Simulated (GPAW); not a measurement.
The O K edge of atom 7 in Na2MoO4 (Fd-3m), with 1 Mo at 1.77 Å (terminal, site symmetry 3m), was computed in 2 ways: full core hole (charged cell) and no core hole. Program and functional: GPAW, LDA, Gaussian full width 0.9 eV up to 4 eV, rising linearly to 3.5 eV at 25 eV; cells of 14 atoms.

Each run is counted from its own lowest empty level or Fermi level and scaled to a mean of 1 over its first 20 eV.

```
E (eV)  run 1  run 2
 -2.00   0.00   0.00
 -1.25   0.00   0.01
 -0.50   0.50   0.86
  0.25   2.80   2.56
  1.00   1.33   1.21
  1.75   2.43   2.88
  2.50   1.76   0.70
  3.25   0.52   0.35
  4.00   0.60   0.35
  4.75   0.84   0.73
  5.50   0.77   0.89
  6.25   0.87   0.88
  7.00   1.35   1.07
  7.75   1.61   1.57
  8.50   1.44   1.73
  9.25   1.13   1.39
 10.00   0.85   1.01
 10.75   0.54   0.70
 11.50   0.42   0.46
 12.25   0.49   0.42
 13.00   0.69   0.56
 13.75   0.90   0.82
 14.50   0.98   1.08
 15.25   0.92   1.18
 16.00   0.81   1.09
 16.75   0.75   0.92
 17.50   0.72   0.80
 18.25   0.67   0.73
 19.00   0.60   0.69
 19.75   0.55   0.66
 20.50   0.54   0.65
 21.25   0.56   0.69
 22.00   0.62   0.77
 22.75   0.70   0.88
 23.50   0.80   0.99
 24.25   0.88   1.08
 25.00   0.92   1.13
 25.75   0.89   1.10
 26.50   0.82   1.01
 27.25   0.74   0.89
 28.00   0.68   0.80
 28.75   0.65   0.75
 29.50   0.62   0.73
 30.25   0.60   0.71
 31.00   0.57   0.70
 31.75   0.55   0.68
```

Which run is which?

Run 1: no core hole (area from −2 to 6 eV 8.7, main maxima 0.3 eV (2.81), 1.7 eV (2.43), 7.8 eV (1.62) and 14.5 eV (0.98)). Run 2: full core hole (charged cell) (area from −2 to 6 eV 8.0, main maxima 0.1 eV (2.79), 1.7 eV (2.94), 8.3 eV (1.75) and 15.2 eV (1.18)). With each curve scaled to its own mean, the area from −2 to 6 eV with the hole is 8.0 against 8.7, and the centre of weight from −1 to 20 eV moves by +0.5 eV (first and strongest maxima below 20 eV: 0.3 eV (2.81), 1.7 eV (2.43) and 7.8 eV (1.62) without the hole, 0.1 eV (2.79), 1.7 eV (2.94) and 8.3 eV (1.75) with it): the weight at the onset falls, probably as the absorber's own filled states drop away from the neighbours' empty ones and mix less with them. The hole also narrows the gap from 4.4 to 3.2 eV by pulling down the level that sets the zero, so features seem to sit higher above it.

Measured cost of the runs behind these results (GPAW, LDA, Na2MoO4, 14 atoms, cutoff 500 eV), all on 4 MPI ranks of Arm Neoverse V2, shared host:

| run | k-mesh | spectrum's k-mesh | empty bands | core hole | wall time |
| --- | --- | --- | --- | --- | --- |
| SCF | 5×5×5 | – | – | – | 58 s |
| core-level spectrum | 5×5×5 | 4×4×4 | 125 | – | 2.5 min |
| core-level spectrum | 4×4×4 | 4×4×4 | 125 | FCH | 2.3 min |

[Banner, clock and machine lines of the logs are left out without a mark of their own.]

[Logs are printed without paths, hosts, clocks, repeated set-up lines and the standing remarks that a program may print on its own settings, such as how far it seeks lower states.]

[Hosts, paths, dates, database ids (printed as entryN), source tags and the programs' standing remarks are cut or masked in the printed files.]

[Lists of maxima count a maximum above −3 eV only where it reaches 4 % of the highest in the window and stands out from its surroundings by 2 % of it (1.5 % where it reaches 55 %); shoulders and weaker maxima are passed over, and of the rest the first, up to two pre-edge ones and the few strongest are named.]
